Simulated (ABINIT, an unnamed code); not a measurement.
**CsI (Pm-3m): one start, several treatments of the self-energy**

How much does the gap of CsI (Pm-3m) depend on the approximation to the self-energy?

Method: PBE and many-body steps on it, plane waves, in ABINIT 10.8.3.

This is a report of a sequence of runs, with most program output left out.

## (1) The structure

Symmetry: Pm-3m, No. 221, cubic system. The conventional cell has a = 4.567 Å, b = 4.567 Å, c = 4.567 Å, α = 90.00°, β = 90.00°, γ = 90.00°. Cs has 8 I at 3.95 Å nearest. Nearest to I lie 8 Cs at 3.95 Å. Farther neighbours and most contacts between anions are not listed.

The cell and positions come from the Crystallography Open Database and are kept as given unless a step says otherwise. Spin-orbit coupling is left out unless a step names it.

## (2) Empty states on the mesh, 4×4×4 mesh, 511 bands

This step: ABINIT 10.8.3; DFT, PBE, plane waves, norm-conserving pseudopotentials.

The sums over transitions need many empty states on a uniform mesh; this step solves for them.

run.abi

```
acell 3*1.0 Angstrom
rprim 
  4.566700000000 0.000000000000 0.000000000000
  0.000000000000 4.566700000000 0.000000000000
  0.000000000000 0.000000000000 4.566700000000
ntypat 2
znucl 55 53
natom 2
typat 1 2
xred 
  0.000000000000 0.000000000000 0.000000000000
  0.500000000000 0.500000000000 0.500000000000
pp_dirpath "pseudos"
pseudos "Cs.upf, I.upf"
ecut 31
ngkpt 4 4 4
nshiftk 1
shiftk 0 0 0
kptopt 1
chksymbreak 0
iscf -2
irdden 1
istwfk *1
nband 511
nbdbuf 46
tolwfr 1e-09
nstep 60
prtvol 0
indata_prefix "in"
outdata_prefix "out"
tmpdata_prefix "tmp"
```

Launch:

```bash
> OMP_NUM_THREADS=1 mpirun -n 4 abinit run.abi > log
```

Elapsed: 16 min, on 4 MPI ranks of Intel Xeon 6975P-C (Granite Rapids), shared host; peak memory 0.77 GiB; 55 min of CPU time.

This step gave:

```yaml
gap: 3.883 eV
k_of_the_valence_top: 0.5, 0.5, 0
k_of_the_conduction_bottom: 0, 0, 0
least_direct_gap: 3.969 eV
k_points_computed: 10
lowest_point_of_the_top_converged_band_above_the_valence_top: 153.3272 eV
```

On this mesh the gap is 3.883 eV.

The density comes from a self-consistent run that is not shown.

## (3) Screening, 4×4×4 mesh, 194 bands, screening to 212.2 eV

The RPA dielectric matrix is built and inverted for each q.

This step: RPA screening on PBE, plane waves, norm-conserving pseudopotentials.

run.abi, as its differences from that of step 2:

```diff
@@ -20,10 +20,11 @@
 chksymbreak 0
-iscf -2
-irdden 1
 istwfk *1
-nband 511
-nbdbuf 46
-tolwfr 1e-09
-nstep 60
-prtvol 0
+occopt 1
+irdwfk 1
+optdriver 3
+nband 194
+ecuteps 7.8
+inclvkb 2
+awtr 1
+symchi 1
 indata_prefix "in"
```

The job ended after 3.5 min (4 MPI ranks; peak memory 2.3 GiB).

Numbers from this step:

* ε∞ with local fields, on this mesh, along the program's q direction: 3.123
* the same without local fields: 3.803
* plasma frequency: 15.22 eV
* plane waves in the screening matrix: 691

Local fields lower ε∞ by 18 %.

## (4) G0W0, Godby-Needs plasmon pole

The self-energy is evaluated for the states that the input lists, and the levels follow from it, in one-shot runs by the linearised quasiparticle equation.

This step: G0W0 on PBE, plane waves, norm-conserving pseudopotentials.

run.abi, as its differences from that of step 3:

```diff
@@ -23,8 +23,17 @@
 irdwfk 1
-optdriver 3
+optdriver 4
 nband 194
+gwcalctyp 0
+ecutsigx 31
+symsigma 1
+nkptgw 2
+kptgw 
+  0.5000000000 0.5000000000 0.0000000000
+  0.0000000000 0.0000000000 0.0000000000
+bdgw 
+  6 10
+  6 11
 ecuteps 7.8
-inclvkb 2
-awtr 1
-symchi 1
+irdscr 1
+ppmodel 1
 indata_prefix "in"
```

Elapsed: 5.1 min, on 4 MPI ranks; peak memory 3.2 GiB.

This step gave:

* G0W0 gap on the points computed: 5.66 eV
* starting gap on the mesh: 3.883 eV
* k of the valence top: 0.5, 0.5, 0
* k of the conduction bottom: 0, 0, 0
* Z at the valence top: 0.801
* Z at the conduction bottom: 0.844
* least direct G0W0 gap on the computed points: 5.758 eV

The gap on the mesh goes from 3.88 eV to 5.66 eV, a correction of +1.78 eV.

## (5) G0W0, von der Linden-Horsch plasmon pole

run.abi, as its differences from that of step 4:

```diff
@@ -37,3 +37,3 @@
 irdscr 1
-ppmodel 1
+ppmodel 3
 indata_prefix "in"
```

The job ended after 87 s (4 MPI ranks; peak memory 2.7 GiB; 5.1 min of CPU time).

This step gave:

```yaml
g0w0_gap_on_the_points_computed: 5.755 eV
starting_gap_on_the_mesh: 3.883 eV
k_of_the_valence_top: 0.5, 0.5, 0
k_of_the_conduction_bottom: 0, 0, 0
z_at_the_valence_top: 0.842
z_at_the_conduction_bottom: 0.875
least_direct_g0w0_gap_on_the_computed_points: 5.856 eV
```

Against G0W0 in ABINIT (4×4×4 mesh, 194 bands, screening to 212.2 eV, Godby-Needs plasmon pole), the gap moves by +0.095 eV.

## (6) G0W0, Hybertsen-Louie plasmon pole

run.abi, as its differences from that of step 5:

```diff
@@ -37,3 +37,3 @@
 irdscr 1
-ppmodel 3
+ppmodel 2
 indata_prefix "in"
```

The job ended after 4 min (4 MPI ranks; peak memory 3 GiB).

Numbers from this step:

```yaml
g0w0_gap_on_the_points_computed: 5.781 eV
starting_gap_on_the_mesh: 3.883 eV
k_of_the_valence_top: 0.5, 0.5, 0
k_of_the_conduction_bottom: 0, 0, 0
least_direct_g0w0_gap_on_the_computed_points: 5.879 eV
```

Against G0W0 in ABINIT (4×4×4 mesh, 194 bands, screening to 212.2 eV, Godby-Needs plasmon pole), the gap moves by +0.121 eV.

## (7) One-shot Hartree-Fock

This step: one-shot Hartree-Fock on PBE, plane waves, norm-conserving pseudopotentials.

run.abi, as its differences from that of step 6:

```diff
@@ -24,4 +24,4 @@
 optdriver 4
-nband 194
-gwcalctyp 0
+nband 12
+gwcalctyp 5
 ecutsigx 31
@@ -35,5 +35,4 @@
   6 11
-ecuteps 7.8
-irdscr 1
-ppmodel 2
+ixc_sigma 40
+fftgw 31
 indata_prefix "in"
```

The job ended after 3.8 s (4 MPI ranks; peak memory 0.59 GiB).

Numbers from this step:

| Item | Value |
| --- | --- |
| quasiparticle gap on the points computed | 10.58 eV |
| starting gap on the mesh | 3.883 eV |
| k of the valence top | 0.5, 0.5, 0 |
| k of the conduction bottom | 0, 0, 0 |
| least direct quasiparticle gap on the computed points | 10.69 eV |

Against G0W0 in ABINIT (4×4×4 mesh, 194 bands, screening to 212.2 eV, Godby-Needs plasmon pole), the gap moves by +4.921 eV.

## (8) Side by side

Times are wall times on 4 MPI ranks of Intel Xeon 6975P-C (Granite Rapids), shared host, good to a factor of about two. A run's time includes the screening step that it read.

| run | mesh | bands | screening cutoff (eV) | DFT gap (eV) | gap on the mesh (eV) | direct (eV) | ε∞ used | time |
| --- | --- | --- | --- | --- | --- | --- | --- | --- |
| G0W0, Godby-Needs plasmon pole | 4×4×4 | 194 | 212.2 | 3.883 | 5.660 | 5.758 | 3.12 | 8.6 min |
| G0W0, von der Linden-Horsch plasmon pole | 4×4×4 | 194 | 212.2 | 3.883 | 5.755 | 5.856 | 3.12 | 4.9 min |
| G0W0, Hybertsen-Louie plasmon pole | 4×4×4 | 194 | 212.2 | 3.883 | 5.781 | 5.879 | 3.12 | 7.5 min |
| one-shot Hartree-Fock | 4×4×4 | - | - | 3.883 | 10.581 | 10.690 | - | 3.8 s |

## (9) What came out

- G0W0, Godby-Needs plasmon pole: 5.660 eV
- G0W0, von der Linden-Horsch plasmon pole: 5.755 eV
- G0W0, Hybertsen-Louie plasmon pole: 5.781 eV
- one-shot Hartree-Fock: 10.581 eV
- known limits: not at the basis limit; no spin-orbit coupling

**Reading.** G0W0, von der Linden-Horsch plasmon pole: +0.095 eV against G0W0, Godby-Needs plasmon pole. G0W0, Hybertsen-Louie plasmon pole: +0.121 eV against G0W0, Godby-Needs plasmon pole. One-shot Hartree-Fock: +4.921 eV against G0W0, Godby-Needs plasmon pole. Bare exchange alone opens the gap to 10.58 eV; against G0W0, correlation takes back 4.92 eV. Bands and cutoff are finite, so the gap is not at the basis limit. The miss can reach some tenths of an eV and take either sign; the mesh is an error of its own. In the G0W0 runs levels were corrected at 2 k points alone, so a gap called «on the mesh» is the least over those, and an edge elsewhere would be missed. The many-body steps are scalar-relativistic: spin-orbit coupling is not in them.

[Paths, hosts, dates, memory and timing lines, banners, echoed tables and standing remarks are left out of the program output.]

[Logs are printed without paths, hosts, clocks, repeated set-up lines and the standing remarks that a program may print on its own settings, such as how far it seeks lower states.]

[Runs of the session that timed out or met a known fault of the program may be left out.]

[Hosts, paths, dates, database ids (printed as entryN), source tags and the programs' standing remarks are cut or masked in the printed files.]

[G0W0 gaps are taken among the corrected bands and points alone; a level outside them can change the order at an edge.]

[Where the unnamed code stands beside ABINIT at settings called matched, ABINIT's density can come from a denser mesh and the files from another edition; pairs whose starting gaps differed by over 0.03 eV were left out, so agreement reads better than it is.]
